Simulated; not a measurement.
## Magnetic state of EuSe from several starts

A self-consistent run ends on one state, which hangs on the start. Several orders of EuSe are therefore started and their energies compared.

Main program and level: unnamed code; PBEsol with U = 6 eV on Eu f; plane-wave spin-polarised DFT, collinear, default PAW files, self-consistent single point.

## Step 1: Starting point

Symmetry: Fm-3m, No. 225, cubic system. Conventional cell: a = 6.191 Å, b = 6.191 Å, c = 6.191 Å, α = 90.00°, β = 90.00°, γ = 90.00°. Eu has 6 Se at 3.10 Å nearest. Se has 6 Eu at 3.10 Å nearest. Farther neighbours and most contacts between anions are not listed.

As a file:

```cif
data_structure
_symmetry_space_group_name_H-M 'Fm-3m'
_symmetry_Int_Tables_number 225
_cell_length_a 6.1910
_cell_length_b 6.1910
_cell_length_c 6.1910
_cell_angle_alpha 90.000
_cell_angle_beta 90.000
_cell_angle_gamma 90.000
_cell_volume 237.29
loop_
_atom_site_label
_atom_site_type_symbol
_atom_site_symmetry_multiplicity
_atom_site_Wyckoff_symbol
_atom_site_fract_x
_atom_site_fract_y
_atom_site_fract_z
_atom_site_occupancy
Eu1 Eu 4 a 0.00000 0.00000 0.00000 1
Se1 Se 4 b 0.50000 0.00000 0.00000 1
```

## Step 2: Run 1 (ferro +)

The density is converged from the given moments; the state reached depends on that start.

All moments start parallel, the simplest order.

The input, input.yaml:

```yaml
crystal:
  lattice:
    - [0.0, 3.0955, 3.0955]
    - [3.0955, 0.0, 3.0955]
    - [3.0955, 3.0955, 0.0]
  atoms:
    - { symbol: Eu, position: [0.0, 0.0, 0.0], spin: 7.0 }
    - { symbol: Se, position: [0.5, 0.5, 0.5] }
magnetization:
  spin_polarized: true
kpoints:
  mp_grid: { grid: [8, 8, 8] }
hamiltonian:
  xc: pbesol
  hubbard: { sites: [{ species: Eu, l: f, u_eff: 6.0 }] }
scf:
  occupations: { method: fermi_dirac, width: 0.02 }
checkpoint:
  write: ground.run
  compress: false
  write_wavefunctions: false
  write_every: 100000
```

Launch:

```console
dft run input.yaml --threads 2 --pin off --max-ram 5120MiB --backend cpu --events-out ev --progress --plain --runs-dir out
```

Numbers of over 12 decimals in the logs are rounded to 6 here.

Log:

```text
Eu: projections on atomic orbitals take those of the free atom [Kr 4d10] 4f7 5s2 5p6 5d0 6s2, of charge +0.00 (hamiltonian.pseudopotentials.projection_atoms); the dataset's partial waves leave at most 1.0e-3 of an orbital's norm unspanned inside its sphere
Se: projections on atomic orbitals take those of the free atom [Ar] 3d10 4s2 4p4, of charge +0.00 (hamiltonian.pseudopotentials.projection_atoms); the dataset's partial waves leave at most 2.3e-6 of an orbital's norm unspanned inside its sphere
Engine: dft, aarch64-unknown-linux-gnu
Pseudopotentials: kind: paw
Pseudopotential: Eu, paw, valence charge 17, recommended cutoff 420 eV (normal), Eu.paw
Pseudopotential: Se, paw, valence charge 16, recommended cutoff 420 eV (normal), Se.paw
Functional definition: PBEsol
  exchange = pbesol_x
  correlation = pbesol_c
Crystal: 2 atoms, lattice volume = 59.323 Å³
Basis set: ecut = 420 eV, 1211 PW (Γ)
Bands: 27, of which v1, the nominal top of the filled ones, is band 17 counted from 1 (16 counted from 0)
Symmetry: 48 space group operations
Space group: Fm-3m (ITA 225), of the structure as read, at distance tolerance 3.9e-5 Å
Magnetic group: BNS 225.116 (UNI 1618), of the structure as read, at distance tolerance 3.9e-5 Å
k-points: 29 of 512
Non-local potential: Eu, projectors of the file, l = 0: 3, l = 1: 2, l = 2: 2, l = 3: 3
Non-local potential: Se, projectors of the file, l = 0: 2, l = 1: 2, l = 2: 3, l = 3: 1
PAW form: soft (Blöchl's): semilocal exchange-correlation on the pseudo side does not see the compensation charge
PAW frozen core: Eu, regenerated for the run's functional, and the local potential with it (the file was generated under x = pbe(κ = 0.804, μ = 0.219515), c = pbe(β = 0.066725))
PAW frozen core: Se, regenerated for the run's functional, and the local potential with it (the file was generated under x = pbe(κ = 0.804, μ = 0.219515), c = pbe(β = 0.066725))
PAW one-centre angular grid: Eu, 590 points (default); XC on 64 Gauss nodes
PAW one-centre angular grid: Se, 590 points (default); XC on 64 Gauss nodes
Initial density: superposition of atomic densities (chi_scale 0.1, normalization cell)
Initial wavefunctions: pseudopotential atomic-orbital guess
Functional: x = pbesol(κ = 0.804, μ = 0.123457), c = pbesol(β = 0.046)
SCF iter   1: F=—  HF=-14090.924446 eV  |F-HF|=—  |Δ(HF+E_count)|=         —  Δρ=5.36e-2 (↑5.36e-2 ↓3.06e-2)  dr2=1.86e0  dr2_m=5.36e-1  M=7.000 μB ∫|m|=7.089 μB  β_m=0.30  ethr=3.10e-3  ⟨swp⟩=6.3  Hψ=6328  notcnv=0  defer=16
preconditioner: auto → none  [insulator: Δε(μ)=0.218 eV  Ē_g=14.365 eV  σ=0.020 eV  W_gap=0.99  n_scr=14 (ndim 8)  ℏωp=22.1 eV  f_vac=0.000  D(μ)=0.01/eV (n_scr^D=0)  ε∞_Penn≈3.4]
SCF iter   2: F=—  HF=-14091.174207 eV  |F-HF|=—  |Δ(HF+E_count)|=   2.50e-1  Δρ=2.47e-2 (↑2.47e-2 ↓1.81e-2)  dr2=2.25e-1  dr2_m=1.93e-1  M=7.000 μB ∫|m|=7.099 μB  β_m=0.38  ethr=3.10e-3  ⟨swp⟩=3.1  Hψ=3638  notcnv=0
SCF iter   3: F=—  HF=-14091.928460 eV  |F-HF|=—  |Δ(HF+E_count)|=   7.54e-1  Δρ=1.54e-2 (↑1.54e-2 ↓8.81e-3)  dr2=7.31e-2  dr2_m=6.13e-2  M=7.000 μB ∫|m|=7.127 μB  β_m=0.54  ethr=6.82e-4  ⟨swp⟩=2.7  Hψ=2876  notcnv=0
SCF iter   4: F=—  HF=-14092.446196 eV  |F-HF|=—  |Δ(HF+E_count)|=   5.18e-1  Δρ=4.62e-3 (↑4.62e-3 ↓2.10e-3)  dr2=9.99e-3  dr2_m=4.14e-3  M=7.000 μB ∫|m|=7.148 μB  β_m=0.59  ethr=2.22e-4  ⟨swp⟩=3.5  Hψ=3465  notcnv=0
SCF iter   5: F=—  HF=-14092.475730 eV  |F-HF|=—  |Δ(HF+E_count)|=   2.95e-2  Δρ=2.80e-3 (↑2.80e-3 ↓1.02e-3)  dr2=3.32e-3  dr2_m=1.62e-3  M=7.000 μB ∫|m|=7.150 μB  β_m=0.65  ethr=3.03e-5  ⟨swp⟩=2.9  Hψ=3583  notcnv=0
SCF iter   6: F=—  HF=-14092.479067 eV  |F-HF|=—  |Δ(HF+E_count)|=   3.34e-3  Δρ=6.48e-4 (↑6.48e-4 ↓1.39e-4)  dr2=1.43e-4  dr2_m=6.90e-5  M=7.000 μB ∫|m|=7.144 μB  β_m=0.64  ethr=1.00e-5  ⟨swp⟩=2.9  Hψ=3371  notcnv=0
SCF iter   7: F=—  HF=-14092.479241 eV  |F-HF|=—  |Δ(HF+E_count)|=   1.74e-4  Δρ=1.90e-4 (↑1.90e-4 ↓6.31e-5)  dr2=1.42e-5  dr2_m=6.11e-6  M=7.000 μB ∫|m|=7.142 μB  β_m=0.82  ethr=4.33e-7  ⟨swp⟩=2.4  Hψ=2994  notcnv=0
Initial density: handed on by an earlier stage of this run
iter 1 solved again at ethr=5.87e-8 eV; its pass at ethr=3.03e-6 eV (dr2=1.94e-5 eV) is discarded
SCF iter   1: F=—  HF=-14092.479244 eV  |F-HF|=—  |Δ(HF+E_count)|=         —  Δρ=1.53e-4 (↑1.53e-4 ↓6.33e-5)  dr2=8.50e-6  dr2_m=4.34e-6  M=7.000 μB ∫|m|=7.142 μB  ethr=5.87e-8  ⟨swp⟩=2.3  Hψ=12364  notcnv=0
iteration 1: the SCF starts in the orbital order of the open f shells that the search before it chose, by its bands or by converging an SCF in each of two, with that order's moments; no other order was found more than 0.2 meV higher (one found slightly lower counts as degenerate)
preconditioner: auto → none  [insulator: Δε(μ)=0.688 eV  Ē_g=13.993 eV  σ=0.020 eV  W_gap=1.00  n_scr=14 (ndim 8)  ℏωp=22.1 eV  f_vac=0.016  D(μ)=0.00/eV (n_scr^D=0)  ε∞_Penn≈3.5]
SCF iter   2: F=—  HF=-14092.479261 eV  |F-HF|=—  |Δ(HF+E_count)|=   1.70e-5  Δρ=1.47e-4 (↑1.47e-4 ↓3.59e-5)  dr2=1.83e-5  dr2_m=2.01e-6  M=7.000 μB ∫|m|=7.141 μB  β_m=0.30  ethr=2.58e-8  ⟨swp⟩=2.1  Hψ=2641  notcnv=0
SCF iter   3: F=—  HF=-14092.479253 eV  |F-HF|=—  |Δ(HF+E_count)|=   8.10e-6  Δρ=1.56e-5 (↑1.56e-5 ↓1.51e-5)  dr2=1.20e-8  dr2_m=1.19e-7  M=7.000 μB ∫|m|=7.141 μB  β_m=0.30  ethr=3.03e-10  ⟨swp⟩=3.5  Hψ=6806  notcnv=0
SCF iter   4: F=-14092.479253 eV  HF=-14092.479253 eV  |F-HF|=1.59e-7  |Δ(HF+E_count)|=   1.37e-7  Δρ=1.35e-5 (↑1.35e-5 ↓1.13e-5)  dr2=1.15e-8  dr2_m=7.75e-8  M=7.000 μB ∫|m|=7.141 μB  ethr=3.63e-11  ⟨swp⟩=3.1  Hψ=3660  notcnv=0
SCF 1 converged in 4 iterations: F = -14092.479253 eV  dr2 = 1.15e-8
  greatest PAW one-centre occupation: 1.000 electrons in one spin orbital (limit 2), on the Eu atom at site 0 (counted from 0), in its partial waves of l = 0
SCF converged after 11 iterations (7 of them in the search for the orbital order of the open f shells)
Magnetization: 7.0000 μB (20.0000 up, 13.0000 down)
Absolute magnetization: 7.1364 μB (∫|ρ↑−ρ↓|, with the PAW one-centre terms)
Spin contamination: 0.0091 ħ² per cell (⟨S²⟩ above its minimum at these occupations)
Per-site moments (μB) at R_I (Å): [(6.889572048619, 1.27689375), (-0.065766, 1.27689375)]
Free energy (F): -14092.479253 eV
Harris-Foulkes:  -14092.479253 eV  (|F-HF|=1.59e-7)
Internal energy: -14092.479253 eV  (E = F + TS)
E sigma→0 (E₀):  -14092.479253 eV
Fermi energy:    9.479407 eV
--- Per-component energies (eV) ---
  E_band       = -391.123534
  E_kinetic    = 469.546798
  E_local      = -4422.610501  (includes V_loc(G=0)·N_el)
  E_nonlocal   = -109.588639
  E_hartree    = 2002.014943
  E_xc         = -278.971282
  E_vxc        = -300.135818  (∫ρ·V_xc dr)
  E_hubbard    = 0.106539  (on-site DFT+U / exact-exchange correction)
  E_vhub       = -20.750579  (the Hubbard potential's part of the band-sum identity)
  E_paw        = -8159.237186  (= ΣΔE_a)
  E_vpaw       = -11.608952  (= ΣTr[D̂ρ^β])
  E_aug_tail   = -0.000603  (compensation charges beyond the density's cutoff)
  E_ewald      = -3595.334603
  E_core_change = 1.595282  (= ΣΔE_core)
  E_smearing   = -0.000000  (= −TS)
  E_closure    = 0.000000  (closes the sum)
  Σ components = -14092.479253   (vs F -14092.479253, Δ=0.00e0)
--- Band table (eV; the first three rows and the last of 58) ---
  k-point 0 ↑: bands = [... 13 lower, 7.7680, 7.9340, 7.9340, 7.9340, 9.1400, 9.1400, 9.1400, 10.9270, ... 6 higher]
  k-point 1 ↑: bands = [... 13 lower, 7.7791, 7.9152, 7.9152, 7.9348, 8.5949, 8.8274, 8.8274, 11.4338, ... 6 higher]
  k-point 2 ↑: bands = [... 13 lower, 7.8016, 7.8725, 7.8725, 7.9364, 8.1313, 8.3204, 8.3204, 11.7760, ... 6 higher]
  k-point 28 ↓: bands = [... 13 lower, 12.8389, 12.8389, 14.3923, 15.0719, 16.0865, 18.1363, 18.1363, 18.2905, ... 6 higher]
Occupation matrices written to <dir>
```

Wall time 6 s (2 threads of Arm Neoverse V2, shared host); peak memory 0.43 GiB; 11 s of CPU time.

The column dr2 measures how far the density is from self-consistency, as an energy; F and HF (Harris–Foulkes) agree once it is small.

Site moment by atom:

| atom | site moment (μB) |
| --- | --- |
| Eu1 | 6.89 |
| Se2 | -0.07 |

The run ends ferromagnetic, with moments up to 6.89 μB.

## Step 3: Run 2 (antiferro q=(0,1/2,1/2) +−)

Wavevectors q are in fractions of the reciprocal vectors of the first cell as typed.

Opposed moments come next; the k mesh has the same density, so that energies compare.

The cell is doubled to 4 atoms to hold this order.

input.yaml, the sections that differ from step 2:

```yaml
crystal:
  lattice:
    - [0.0, 3.0955, 3.0955]
    - [6.191, 0.0, 6.191]
    - [6.191, 3.0955, 3.0955]
  atoms:
    - { symbol: Eu, position: [0.0, 0.0, 0.0], spin: 7.0 }
    - { symbol: Eu, position: [0.0, 0.5, 0.0], spin: -7.0 }
    - { symbol: Se, position: [0.5, 0.0, 0.5] }
    - { symbol: Se, position: [0.5, 0.5, 0.5] }
kpoints:
  mp_grid: { grid: [8, 4, 8] }
# magnetization, hamiltonian, scf, checkpoint: as in step 2
```

Log:

```text
[...]
Crystal: 4 atoms, lattice volume = 118.646 Å³
Basis set: ecut = 420 eV, 2373 PW (Γ)
Bands: 49, of which v1, the nominal top of the filled ones, is band 33 counted from 1 (32 counted from 0)
Symmetry: 16 space group operations
[...]
k-points: 39 of 256
[...]
Starting magnetic order: antiferromagnet; a translation exchanges its spin sublattices: spin-degenerate at every k-point
[...]
SCF iter   1: F=—  HF=-28181.552610 eV  |F-HF|=—  |Δ(HF+E_count)|=         —  Δρ=4.41e-2 (↑4.41e-2 ↓4.41e-2)  dr2=3.82e0  dr2_m=1.09e0  M=0.000 μB ∫|m|=13.879 μB  β_m=0.30  ethr=3.10e-3  ⟨swp⟩=6.1  Hψ=13053  notcnv=0  defer=59
[...]
spin=Collinear: Resta preconditioning applied to the charge; magnetization (m = ρ↑ − ρ↓) channel mixes plain (no charge-response kernel on spin).
SCF iter   2: F=—  HF=-28182.381111 eV  |F-HF|=—  |Δ(HF+E_count)|=   8.29e-1  Δρ=2.67e-2 (↑2.67e-2 ↓2.67e-2)  dr2=1.34e0  dr2_m=4.44e-1  M=-0.000 μB ∫|m|=13.933 μB  β_m=0.46  ethr=3.10e-3  ⟨swp⟩=4.8  Hψ=8236  notcnv=0  defer=4
[...]
SCF iter   5: F=-28184.948381 eV  HF=-28184.948381 eV  |F-HF|=1.51e-8  |Δ(HF+E_count)|=   7.92e-7  Δρ=4.15e-6 (↑4.14e-6 ↓4.15e-6)  dr2=5.28e-8  dr2_m=8.40e-9  M=0.000 μB ∫|m|=14.129 μB  ethr=1.52e-10  ⟨swp⟩=6.8  Hψ=15936  notcnv=0
SCF 1 converged in 5 iterations: F = -28184.948381 eV  dr2 = 5.28e-8
[...]
SCF converged after 12 iterations (7 of them in the search for the orbital order of the open f shells)
Magnetization: 0.0000 μB (33.0000 up, 33.0000 down)
Absolute magnetization: 14.1266 μB (∫|ρ↑−ρ↓|, with the PAW one-centre terms)
[...]
Per-site moments (μB) at R_I (Å): [(6.886137, 1.27689375), (-6.886137, 1.27689375), (0.022861, 1.27689375), (-0.022861, 1.27689375)]
Free energy (F): -28184.948381 eV
[...]
Internal energy: -28184.948381 eV  (E = F + TS)
E sigma→0 (E₀):  -28184.948381 eV
Fermi energy:    9.466764 eV
[...]
--- Band table (eV; the first three rows and the last of 78) ---
  k-point 0 ↑: bands = [... 29 lower, 8.2564, 8.8287, 8.8958, 8.8958, 10.0339, 11.1146, 11.8886, 11.8886, ... 12 higher]
  k-point 1 ↑: bands = [... 29 lower, 8.1579, 8.4029, 8.5907, 8.6465, 10.5197, 11.6687, 12.1391, 12.1883, ... 12 higher]
  k-point 2 ↑: bands = [... 29 lower, 8.0002, 8.0453, 8.1817, 8.2412, 11.5055, 12.0175, 12.7843, 12.8698, ... 12 higher]
  k-point 38 ↓: bands = [... 29 lower, 7.9314, 7.9314, 7.9340, 8.1231, 12.3170, 12.3170, 12.9517, 12.9517, ... 12 higher]
Occupation matrices written to <dir>
```

Run time: 27 s. Hardware: 2 threads; peak memory 0.73 GiB; 54 s of CPU time.

Site moment by atom:

| atom | site moment (μB) |
| --- | --- |
| Eu1 | 6.89 |
| Eu2 | -6.89 |
| Se3 | 0.02 |
| Se4 | -0.02 |

The run ends antiferromagnetic, with moments up to 6.89 μB, 2.53 meV an atom above the first run in free energy.

## Step 4: Order 3, typed as antiferro q=(0,0,1/2) +−

A self-consistent run from these starting moments shows which magnetic state they lead to.

The cell is doubled to 4 atoms to hold this order.

This run holds the same structure in another cell (b 8.755 → 4.378 Å, c 7.582 → 8.755 Å, α 30.0 → 60.0°, β 54.7 → 60.0°).

input.yaml, the sections that differ from step 3:

```yaml
crystal:
  lattice:
    - [0.0, 3.0955, 3.0955]
    - [3.0955, 0.0, 3.0955]
    - [6.191, 6.191, 0.0]
  atoms:
    - { symbol: Eu, position: [0.0, 0.0, 0.0], spin: 7.0 }
    - { symbol: Eu, position: [0.0, 0.0, 0.5], spin: -7.0 }
    - { symbol: Se, position: [0.5, 0.5, 0.25] }
    - { symbol: Se, position: [0.5, 0.5, 0.75] }
kpoints:
  mp_grid: { grid: [8, 8, 4] }
# magnetization, hamiltonian, scf, checkpoint: as in step 3
```

Log:

```text
[...]
Crystal: 4 atoms, lattice volume = 118.646 Å³
Basis set: ecut = 420 eV, 2381 PW (Γ)
Bands: 49, of which v1, the nominal top of the filled ones, is band 33 counted from 1 (32 counted from 0)
Symmetry: 12 space group operations
[...]
k-points: 35 of 256
[...]
k-point 1 ↑: bands = [... 29 lower, 7.9518, 8.3918, 8.6123, 8.6123, 11.6441, 12.1084, 12.1084, 12.1972, ... 12 higher]
  k-point 2 ↑: bands = [... 29 lower, 7.9518, 8.1713, 8.3798, 8.3798, 11.7732, 12.2036, 12.4941, 12.4941, ... 12 higher]
  k-point 34 ↓: bands = [... 29 lower, 7.9360, 7.9438, 8.0002, 8.0009, 12.4948, 12.8536, 12.8688, 13.0389, ... 12 higher]
Occupation matrices written to <dir>
[key lines of the parts left out:]
SCF converged after 13 iterations (7 of them in the search for the orbital order of the open f shells)
Magnetization: 0.0000 μB (33.0000 up, 33.0000 down)
Free energy (F): -28184.956409 eV
Fermi energy:    9.443896 eV
```

Wall time 29 s (2 threads); peak memory 0.68 GiB.

Site moment by atom:

| atom | site moment (μB) |
| --- | --- |
| Eu1 | 6.90 |
| Eu2 | -6.90 |
| Se3 | 0.00 |
| Se4 | 0.00 |

The run ends antiferromagnetic, with moments up to 6.90 μB, 0.524 meV an atom above the first run in free energy.

## Step 5: Energies of the orders

Lowest of the starts tried; no proof of the ground state. Ranking, by row:

| typed order | final state | order kept | energy over the lowest (meV an atom) | energy (meV a magnetic atom) | largest moment (μB) | net moment (μB a cell) | atoms |
| --- | --- | --- | --- | --- | --- | --- | --- |
| ferro + | ferromagnetic | yes | 0 | 0 | 6.89 | 7 | 2 |
| antiferro q=(0,0,1/2) +- | antiferromagnetic | yes | 0.524 | 1.049 | 6.896 | 0 | 4 |
| antiferro q=(0,1/2,1/2) +- | antiferromagnetic | yes | 2.531 | 5.063 | 6.886 | 0 | 4 |

## Step 6: Check by the couplings

Couplings from a run on the lowest state (constrained moments), for some of the shells:

| pair | distance (Å) | mean J (meV) | range within the shell (meV) |
| --- | --- | --- | --- |
| Eu–Eu | 4.38 | 0.331 | 0 |
| Eu–Eu | 6.19 | -0.203 | 0 |
| Eu–Eu | 7.58 | 0.0012 | 0 |
| Eu–Eu | 8.76 | 0.00420 | 0 |
| Eu–Eu | 9.79 | -9.4e-4 | 0 |

With E = −Σ J e·e over ordered pairs, summed pair by pair out to 10.72 Å, the orders cost (meV a magnetic atom):

| typed order | self-consistent | from the couplings |
| --- | --- | --- |
| ferro + | 0.0 | 0.0 |
| antiferro q=(0,0,1/2) +- | 1.0 | 1.5 |
| antiferro q=(0,1/2,1/2) +- | 5.1 | 5.3 |

## Step 7: What came out

```yaml
lowest_state_found: ferromagnetic (typed ferro +)
largest_site_moment_in_that_state: 6.89 μB
net_moment_a_cell_in_that_state: 7 μB
next_state: antiferromagnetic, 1.05 meV a magnetic atom higher
```

Of the runs that finished, the ferromagnetic state from the start «ferro +» lies lowest, with moments up to 6.89 μB, 1.0 meV a magnetic atom below the next, an antiferromagnetic state. The two lowest states lie so close that the mesh, the functional or spin–orbit coupling could swap them. The moments on Eu change by no more than 1 % between the orders, so they keep their size. The couplings rank the orders as the self-consistent runs do; the largest miss is 0.492 meV, on an order at 1.05 meV.

Caveats: Only the starts of this study were tried; further patterns, canted and longer-period orders are not in the ranking. The cell is a database entry; whether it is the phase that this substance takes at low temperature was not checked, so the results belong to this structure alone. The 4f shell is half filled, so it carries no orbital moment to first order.

[Logs and program files are shortened in this print: banners, set-up blocks, solver, clock and traceback lines can be left out without a mark of their own.]

[Logs are printed without paths, hosts, clocks, repeated set-up lines and the standing remarks that a program may print on its own settings, such as how far it seeks lower states.]

[Hosts, paths, dates, database ids (printed as entryN), source tags and the programs' standing remarks are cut or masked in the printed files.]

[Where a cell is said to come from a database of computed structures, the database is the Materials Project.]
